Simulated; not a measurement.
## Angle-resolved view of monolayer Al2ZnS4

Aim: the bands that angle-resolved photoemission would see on monolayer Al2ZnS4, and the vacuum level.

Main program and level: unnamed code; DFT, PBEsol, plane-wave PAW, default files, scalar-relativistic.

Most raw output is cut from this account.

## Step 1: Set-up

The cell holds 7 atoms: 4 S, 2 Al and 1 Zn. Its edges and angles: a = 3.696 Å, b = 3.696 Å, c = 23.984 Å, α = 90.0°, β = 90.0°, γ = 120.0°. It derives from Al2ZnS4. How the cell was made: sheets cut from a layered crystal; 1 sheet. Regions: L1, 1 atom (1 S); L2, 1 atom (1 Al); L3, 1 atom (1 S); in, 2 atoms (1 Al and 1 S); rest, 2 atoms (1 Zn and 1 S). Vacuum lies along c.

## Step 2: Relaxing the atoms

Levels and vacuum steps follow bond lengths, so the atoms are relaxed first. A dipole correction cancels the field between unlike faces. A dispersion term is on.

input.yaml

```yaml
crystal:
  lattice:
    - [3.696130227, 0.0, 0.0]
    - [-1.848065114, 3.200942672, 0.0]
    - [0.0, 0.0, 23.9837681794]
  atoms:
    - { symbol: S, position: [0.0, 0.0, 0.687288505] }
    - { symbol: Al, position: [0.333333333, 0.666666667, 0.650726806] }
    - { symbol: S, position: [0.333333333, 0.666666667, 0.55638204] }
    - { symbol: Al, position: [0.666666667, 0.333333333, 0.498021291] }
    - { symbol: S, position: [0.0, 0.0, 0.450509445] }
    - { symbol: Zn, position: [0.0, 0.0, 0.343152943] }
    - { symbol: S, position: [0.666666667, 0.333333333, 0.312711495] }
kpoints:
  mp_grid: { grid: [6, 6, 1] }
scf:
  occupations: { method: fermi_dirac, width: 0.02 }
  n_extra_bands: 8
hamiltonian:
  xc: pbesol
  pseudopotentials: { kind: paw }
  dispersion: d3bj
output:
  forces: true
  write_potential: true
  volumetric_format: []
efield:
  axis: 3
  dipole_correction: true
relax:
  f_tol: 0.03
  max_steps: 45
```

Run with:

```bash
> dft run input.yaml --threads 2 --pin off --max-ram 4096MiB --backend cpu --events-out ev --progress --plain --runs-dir out
```

The job ended after 18 s (2 threads of Arm Neoverse V1, shared host; peak memory 0.46 GiB).

The steps of the relaxation:

```tsv
step	energy less that of the first step (eV)	largest force component (eV/Å)
1	0.0000	0.6934
2	-0.0483	0.3989
3	-0.0624	0.1453
4	-0.0657	0.1235
5	-0.0666	0.0077
6	-0.0666	0.0072
```

The run keeps the 6 symmetry operations that it works with, so distortions that break them were not tested.

The atoms that moved most (Å):

```tsv
atom	dx	dy	dz	length
S7	0.000	0.000	0.163	0.163
Al2	0.000	0.000	-0.096	0.096
S1	0.000	0.000	-0.065	0.065
S5	0.000	0.000	0.033	0.033
S3	0.000	0.000	-0.031	0.031
Al4	0.000	0.000	-0.029	0.029
Zn6	0.000	0.000	0.025	0.025
```

The relaxed structure:

```cif
data_structure
_symmetry_space_group_name_H-M 'P 1'
_symmetry_Int_Tables_number 1
_cell_length_a 3.6961
_cell_length_b 3.6961
_cell_length_c 23.9838
_cell_angle_alpha 90.000
_cell_angle_beta 90.000
_cell_angle_gamma 120.000
_cell_volume 283.75
loop_
_atom_site_label
_atom_site_type_symbol
_atom_site_fract_x
_atom_site_fract_y
_atom_site_fract_z
_atom_site_occupancy
S1 S 0.00000 0.00000 0.68458 1
Al2 Al 0.33333 0.66667 0.64674 1
S3 S 0.33333 0.66667 0.55509 1
Al4 Al 0.66667 0.33333 0.49679 1
S5 S 0.00000 0.00000 0.45187 1
Zn6 Zn 0.00000 0.00000 0.34420 1
S7 S 0.66667 0.33333 0.31951 1
```

This step gave:

- free energy: -7877.1808 eV
- energy at zero smearing: -7877.1797 eV
- smearing term TS: 0.002127 eV
- Fermi energy: 0.6991 eV
- symmetry operations: 6
- work function, upper face: 3.375 eV
- work function, lower face: 6.627 eV

The relaxation ends 9.5 meV an atom lower, with a largest force component of 0.0072 eV/Å.

## Step 3: Layer-resolved bands, DOS and potential

The main run: bands along the zone's path, the projected DOS and the planar potential.

input.yaml

```yaml
crystal:
  lattice:
    - [3.6961302268, 3.0e-10, 0.0]
    - [-1.8480651137, 3.200942672, 0.0]
    - [0.0, 0.0, 23.9837681794]
  atoms:
    - { symbol: S, position: [0.0, 0.0, 0.6845832175] }
    - { symbol: Al, position: [0.3333333333, 0.6666666667, 0.6467428309] }
    - { symbol: S, position: [0.3333333333, 0.6666666667, 0.5550934079] }
    - { symbol: Al, position: [0.6666666667, 0.3333333333, 0.4967942873] }
    - { symbol: S, position: [0.0, 0.0, 0.4518651455] }
    - { symbol: Zn, position: [0.0, 0.0, 0.344203536] }
    - { symbol: S, position: [0.6666666667, 0.3333333333, 0.3195100999] }
kpoints:
  mp_grid: { grid: [12, 12, 1] }
scf:
  occupations: { method: fermi_dirac, width: 0.02 }
  n_extra_bands: 8
hamiltonian:
  xc: pbesol
  pseudopotentials: { kind: paw }
output:
  forces: true
  write_potential: true
  volumetric_format: []
  efg: { contact_densities: true }
  dos:
    projected: true
    de: 0.05
    e_range: [-30, 12]
    method: { smearing: { sigma: 0.12, scheme: gaussian } }
  eigenstates:
    kpoints:
      - [0.33333333, 0.33333333, 0.0]
      - [0.31666667, 0.31666667, 0.0]
      - [0.3, 0.3, 0.0]
      - [0.28333333, 0.28333333, 0.0]
      - [0.26666667, 0.26666667, 0.0]
      - [0.25, 0.25, 0.0]
      # [... 40 more points ...]
      - [0.36666667, 0.26666667, 0.0]
      - [0.35, 0.3, 0.0]
    e_range: [-8.0, 6.0]
    unfold:
      supercell_matrix: [[1, 0, 0], [0, 1, 0], [0, 0, 1]]
      layers:
        axis: 3
        edges: [0.145932, 0.396446, 0.458133, 0.541867, 0.603554, 0.854068]
efield:
  axis: 3
  dipole_correction: true
```

Wall time 38 s (2 threads); peak memory 0.62 GiB; 75 s of CPU time.

Numbers from this step:

```yaml
free_energy: -7875.7244 eV
energy_at_zero_smearing: -7875.7236 eV
smearing_term_ts: 0.001522 eV
fermi_energy: 0.7698 eV
zero_of_energy: Fermi level
share_of_occupied_states_in_no_projected_shell: 0.0107 of the occupied states in the window
dos_at_the_fermi_level: 0.8862 states/eV/cell
work_function_upper_face: 3.259 eV
work_function_lower_face: 6.621 eV
```

A(k,E), total over k along the path and E. Zero: Fermi level.

Ten even steps from '_' (0.1 eV⁻¹) to '@' (6.4 eV⁻¹), each cell a mean:
```
==--::..__..::======----::----==**++--::....::::::::....::==
..::----::....::==============++::..____..::::::::::::::::..
::::::--====--::..::==========::::::::..______________::::::
____......::--==----------------::____..::::......::--::____
______..::::::::::..__..::..____..::::______..........______
::::....__________....______..::::::::::::..____..::::::::::
____________________::++**++--______..::::::::::::::________
________________..::--::..::--::::________..::::..__________
::::::::::::::--::::..______..::..--==--::::::::::::::::::::
____________::::--::::::::::::::--......::::::::..__________
________..::__....______________....____________..::________
......::....::..__________________..::______________::::....
::----::::....::--====++++++==::::::::==========--::::::--::
..____..::==++++==--==++++++++++--::..____........::..____..
::::--==----::....--==::::::----==++++==::..________..::::::
--------::__..::----..--==--::::....::--++++==============--
++====--::::--==--------::------====--......------::::--==++
------------==----==--::::::--==------++++++****++++==------
%%%%%%%%@@@@@@@@%%##############%%%%%%##%%%%%%%%%%@@@@@@%%%%
####%%@@@@%%####**++++++++++++++**############****##%%%%####
::--::..::::....______......______..::::..____________..::::
::::::::..__..::::::::......::::::::..__::::..______....::::
```
Columns: k along the path (Å⁻¹) from 0 to 2.68; rows upwards: E (eV) from -7.7 to 3.61.

A(k,E), top over k along the path and E. Zero: Fermi level.

Ten even steps from '0' (0.02 eV⁻¹) to '9' (2.65 eV⁻¹), each cell a mean:
```
433211255531112598421111121134
124442234687778731101111122321
333467421247775333310000000333
111223664421012320013321234311
001233335100000011100012112000
222100000320002444311100122322
000000000024343000244322331000
000000000000110000001344300000
000000000000000000000000000000
000000000000000000000000000000
000000000000000000000000000000
000000000000000000000000000000
000000000000000000000000000000
000001111000000110000000000000
111100000011111001121100000111
221000111136873210011233333322
233333235686468666411111111122
000012544742224632477777521000
000144334200000142111111252100
113532231000000013211000014421
443011100000000000110000000244
110000121111111112100000000001
```
Columns: k along the path (Å⁻¹) from 0 to 2.68; rows upwards: E (eV) from -7.7 to 3.61.

A(k,E), middle over k along the path and E. Zero: Fermi level.

Ten even steps from '_' (0.01 eV⁻¹) to '@' (1.38 eV⁻¹), each cell a mean:
```
++--::..__..--==::--==++::====--====::::::::::--::::::..::==
..::--::..__..::++==::......::==--______..::------::::::::..
......::----::::::==++::::::++--........______________::....
______......::--==++**##**##**++==..__......______..::..____
______..::::::....____--==--..__..====..______..__....______
........____________________________..====::....::::..::::..
________________________________________..::--==::..________
____________________________________________________________
____________________________________________________________
__________________..............____________________________
____________________________________________________________
........____________..................________________......
......::::....--++**##@@@@@@##==------==++++++++==--::::....
______..--++****++==##@@@@@@@@%%++--..____......::--::______
::----==----::....++**--::--++++##%%**==::..________::----::
::::::::..__..--**==..________--::..--****##**++++====----::
----::::::::==++--______________::--::......::----::..::----
____..::------::::..............::::::::::::::::::--::..____
::----::------::..______________..::::............::--==--::
**++++++==--::..__________________..::::------------==++++**
........----..______________________..--..______________....
====++==::__..::::::::::::::::::::::....--==::......::======
```
Columns: k along the path (Å⁻¹) from 0 to 2.68; rows upwards: E (eV) from -7.7 to 3.61.

A(k,E), bottom over k along the path and E. Zero: Fermi level.

Values in eV⁻¹, 12 rows by 16 columns, each cell a mean:
```
0.13 0.08 0.04 0.04 0.06 0.09 0.42 0.17 0.07 0.05 0.07 0.15 0.24 0.17 0.09 0.12
0.03 0.03 0.03 0.03 0.03 0.05 0.05 0.05 0.04 0.04 0.04 0.04 0.03 0.03 0.04 0.03
0.04 0.03 0.03 0.03 0.03 0.06 0.12 0.09 0.04 0.03 0.03 0.04 0.05 0.04 0.03 0.04
0.06 0.05 0.04 0.05 0.11 0.83 1.78 1.33 0.37 0.08 0.06 0.07 0.07 0.07 0.06 0.06
0.87 0.86 0.82 0.98 1.47 1.36 0.35 0.83 1.50 1.49 1.39 0.98 0.91 0.88 0.87 0.87
0.09 0.12 0.65 0.93 1.06 0.50 0.55 0.52 0.80 0.64 0.43 0.88 0.94 0.87 0.17 0.09
0.69 1.11 0.84 0.70 0.13 0.07 0.06 0.06 0.08 0.51 0.56 0.24 0.19 0.33 1.02 0.70
0.55 0.27 0.43 0.45 0.32 0.28 0.29 0.29 0.31 0.37 0.39 0.27 0.24 0.20 0.21 0.54
0.76 0.76 0.45 0.14 0.15 0.13 0.10 0.11 0.13 0.14 0.41 0.76 0.55 0.45 0.55 0.73
1.61 1.34 0.98 0.84 0.80 0.80 0.83 0.82 0.79 0.87 0.99 1.20 1.72 1.85 1.80 1.65
3.49 3.58 3.83 3.92 3.93 3.95 3.93 3.94 3.95 3.86 3.79 3.66 3.45 3.43 3.42 3.49
0.16 0.17 0.20 0.23 0.26 0.29 0.29 0.29 0.28 0.25 0.22 0.19 0.17 0.17 0.16 0.16
```
Columns: k along the path (Å⁻¹) from 0 to 2.68; rows upwards: E (eV) from -7.7 to 3.61.

Peaks of A(k,E) at the labelled points: for each region the eleven nearest the zero at most, each over 6 % of that point's highest, and the highest may be left out; weight and spread sum the levels within three half widths or 0.3 eV, so near peaks share levels. Peaks of the spectral function, the first 40 of 107 rows:

```tsv
point	weight on	E (eV)	A (1/eV)	weight near the peak	rms spread of levels (eV)
K	total	-4.86	5.626	2	0.046
K	total	-4.24	4.236	2	0.09
K	total	-4.1	4.164	2	0.09
K	total	-3.04	3.386	1	0
K	total	-2.5	3.343	1	0
K	total	-0.64	3.21	1	0
K	total	0.88	3.245	1	0
K	total	2.24	3.266	1	0
K	total	3.32	4.969	2	0.056
K	top	-7.08	2.702	0.837	0
K	top	-6.5	0.752	0.247	0.087
K	top	-5.94	0.366	0.095	0.031
K	top	-4.9	1.454	0.465	0.03
K	top	-4.26	1.553	0.567	0.074
K	top	0.88	1.717	0.533	0
K	top	2.24	2.29	0.711	0
K	top	3.34	1.841	0.707	0.056
K	middle	-7.08	0.407	0.099	0
K	middle	-6.5	1.361	0.561	0.093
K	middle	-5.96	0.665	0.23	0.121
K	middle	-4.82	1.049	0.342	0.034
K	middle	-4.08	1.073	0.392	0.074
K	middle	-3.04	0.221	0.056	0
K	middle	-2.5	0.797	0.246	0
K	middle	0.88	0.621	0.193	0
K	middle	2.24	0.383	0.114	0
K	middle	3.28	1.282	0.521	0.056
K	bottom	-6.26	5.803	3.594	0.133
K	bottom	-6.04	7.015	3.919	0.13
K	bottom	-5.5	3.514	0.977	0
K	bottom	-4.9	1.647	0.474	0.029
K	bottom	-4.26	1.329	0.469	0.078
K	bottom	-3.04	2.853	0.88	0
K	bottom	-2.5	0.894	0.244	0
K	bottom	-0.64	2.989	0.943	0
Γ	total	-4.54	6.558	2	0
Γ	total	-3.68	3.672	1	0
Γ	total	-3.22	6.824	2	0
Γ	total	-2.72	6.718	2	0
Γ	total	-1.24	3.313	1	0
```

The DOS has structure finer than the step of the table below, so its rows give means over 1 eV, whole bins alone (the curve runs from -17.9 to 3.33 eV). Peaks (eV: height): total -13.5: 6.11, -6.4: 15.8, -6.0: 17.5, -2.8: 6.47; S 3p -6.5: 4.51, -5.4: 4.01, -2.8: 5.84, -0.8: 4.89; Zn 3d -6.0: 14.4; Al 3p -6.5: 1.11, 0.8: 1.10, 2.1: 1.29, 3.0: 2.15; S 3s -15.0: 2.86, -14.3: 2.08, -13.5: 4.91, -11.8: 3.04.

* holds the states left over by the projection beside any projected weight of its own. The DOS by E, zero at the Fermi level; means over each step; 7 of 8 lines; values in states/eV/cell:

```tsv
E (eV)	total	S 3p	Zn 3d	Al 3p	S 3s	Al 3s	Zn 4p*
-17	0	0	0	0	0	0	0
-16	0.609	0.0107	0	0.0831	0.392	0.121	0
-15	2.44	0.0347	2.9e-4	0.507	1.69	0.195	0
-14	2.05	0.0217	0.00160	0.409	1.53	0.0719	0
-13	0.984	0.00942	0.00373	0.132	0.782	0.0251	0
-12	1.88	0.0192	0.0977	0.00313	1.56	0.00102	0.00551
-11	0.0424	3.4e-4	0.00296	8.4e-5	0.0380	3.3e-6	2.1e-4
-10	0	0	0	0	0	0	0
-9	0.455	0.276	1.4e-4	0.0358	0.00829	0.130	0.00440
-8	2.27	1.38	0.0171	0.148	0.122	0.591	0.0164
-7	2.58	1.14	0.906	0.253	0.0611	0.178	0.0154
-6	11.8	2.79	7.97	0.619	0.150	0.132	0.0464
-5	4.59	3.21	0.407	0.578	0.130	0.0873	0.0475
-4	4.00	3.16	0.150	0.315	0.121	0.0337	0.0602
-3	3.78	3.35	0.109	0.133	0.0529	0.0191	0.0854
-2	1.16	0.949	0.0967	0.00791	0.0217	0.00297	0.0507
-1	2.95	2.56	0.165	0.0278	0.0505	0.0147	0.0894
0	1.06	0.437	0.0420	0.256	0.0760	0.135	0.109
1	2.17	0.460	0.00102	0.608	0.127	0.596	0.381
2	3.00	0.710	0.00170	0.698	0.221	0.841	0.526
```

This run's widths, added to any smearing of the DOS itself: Gaussian 0.2 eV, Lorentzian 0.1 eV plus 0.03 an eV of depth. Table of intensity by binding energy, zero at the Fermi level; values in % of the maximum within 13 eV:

```tsv
binding energy (eV)	100 eV	1486.7 eV	5950 eV	9251.7 eV
-1	0.240	0.267	0.532	0.506
0	1.46	1.83	4.36	4.27
1	6.63	9.40	18.6	17.0
2	3.31	4.23	8.21	7.64
3	12.0	11.5	20.0	17.2
4	15.8	13.8	28.9	28.2
5	23.5	18.5	33.5	31.3
6	97.8	97.6	98.2	69.8
7	14.5	13.7	20.7	18.0
8	8.69	8.23	21.3	21.5
9	2.56	2.35	6.05	6.16
10	0.790	1.18	4.23	4.71
11	0.869	2.53	12.6	14.8
12	3.04	13.6	76.0	90.5
13	2.25	7.58	40.1	46.8
14	4.94	14.2	72.4	83.6
15	9.85	21.0	101	116
16	3.46	7.06	33.5	38.1
17	0.596	1.25	5.88	6.70
```

Maxima picked by a test of local sharpness, so broad peaks and shoulders can be missing; peaks within 0.45 eV of a curve's cut are left out. Valence peaks, by row:

```tsv
photon energy (eV)	binding energy (eV)	height (% of the maximum within 13 eV)	main shell	its share (%)
100	15.05	9.921	S 3s	86.55
100	13.55	6.074	S 3s	85.65
100	7.65	11.49	S 3p	62.18
100	6.05	100	Zn 3d	86.46
100	2.8	14.63	S 3p	84.1
100	0.75	8.182	S 3p	70.74
1487	15	21.12	S 3s	94.6
1487	13.55	20.33	S 3s	95.84
1487	11.8	15.21	S 3s	88.55
1487	7.65	11.69	S 3p	41.45
1487	6.05	100	Zn 3d	89.64
1487	2.8	14.18	S 3p	79.54
1487	0.75	11.83	S 3p	72.57
5950	15	102	S 3s	96.38
5950	13.55	106.9	S 3s	97.3
5950	11.8	84.31	S 3s	93.23
5950	7.7	29.95	Al 3s	35.85
5950	6.05	100	Zn 3d	74.71
5950	4.3	30.71	S 3p	45.98
5950	2.8	23.81	S 3p	73.36
5950	1.85	8.785	S 3p	48.4
5950	0.8	22.54	S 3p	62.89
9252	15	116.3	S 3s	96.63
9252	13.5	124.2	S 3s	97.34
9252	11.8	100	S 3s	92.95
9252	7.7	30.17	Al 3s	39.1
9252	6.05	70.7	Zn 3d	64.11
9252	4.3	30	S 3p	36.03
9252	2.8	20.03	S 3p	67.31
9252	1.85	8.231	S 3p	40.39
9252	0.8	20.17	S 3p	55.08
9252	0.2	6.115	S 3s	37.41
```

The planar mean, electrostatic potential oscillates, so the rows of the table below give means over windows of 1 Å about each position, cut where the curve ends. Its maxima inside the range that stand out by 2 % of the span (Å: eV): 2.8: 6.62, 9.5: 3.54, 12.1: -4.83, 14.4: 0.408. Its minima: 8.0: -10.9, 11.3: -8.51, 13.0: -6.53, 16.1: -11.2.

From the Fermi level. Table of planar mean, electrostatic potential by z; means over each step:

z (Å), planar mean, electrostatic potential (eV) and a bar from the least value:
```
        0        5.2 ###########################
        1        6.2 #############################
        2        6.6 ##############################
        3        6.6 ##############################
        4        6.6 ##############################
        5        6.6 ##############################
        6        6.3 #############################
        7        0.4 ##################
        8       -8.9 #
        9        0.2 ##################
       10        0.7 ###################
       11       -7.2 ####
       12       -5.3 ########
       13       -6.1 ######
       14       -1.9 ##############
       15       -3.8 ###########
       16       -9.5 
       17       -3.4 ###########
       18        2.8 #######################
       19        3.2 ########################
       20        3.3 ########################
       21        3.3 ########################
       22        3.3 ########################
       23        3.6 ########################
```

[end of part 1 of 2]

[Logs are printed without paths, hosts, clocks, repeated set-up lines and the standing remarks that a program may print on its own settings, such as how far it seeks lower states.]

[Hosts, paths, dates, database ids (printed as entryN), source tags and the programs' standing remarks are cut or masked in the printed files.]

[Maps of the electrostatic potential energy from the program leave out the sawtooth potential of an applied field or a dipole correction, so their vacuum need not be flat; work functions include it.]
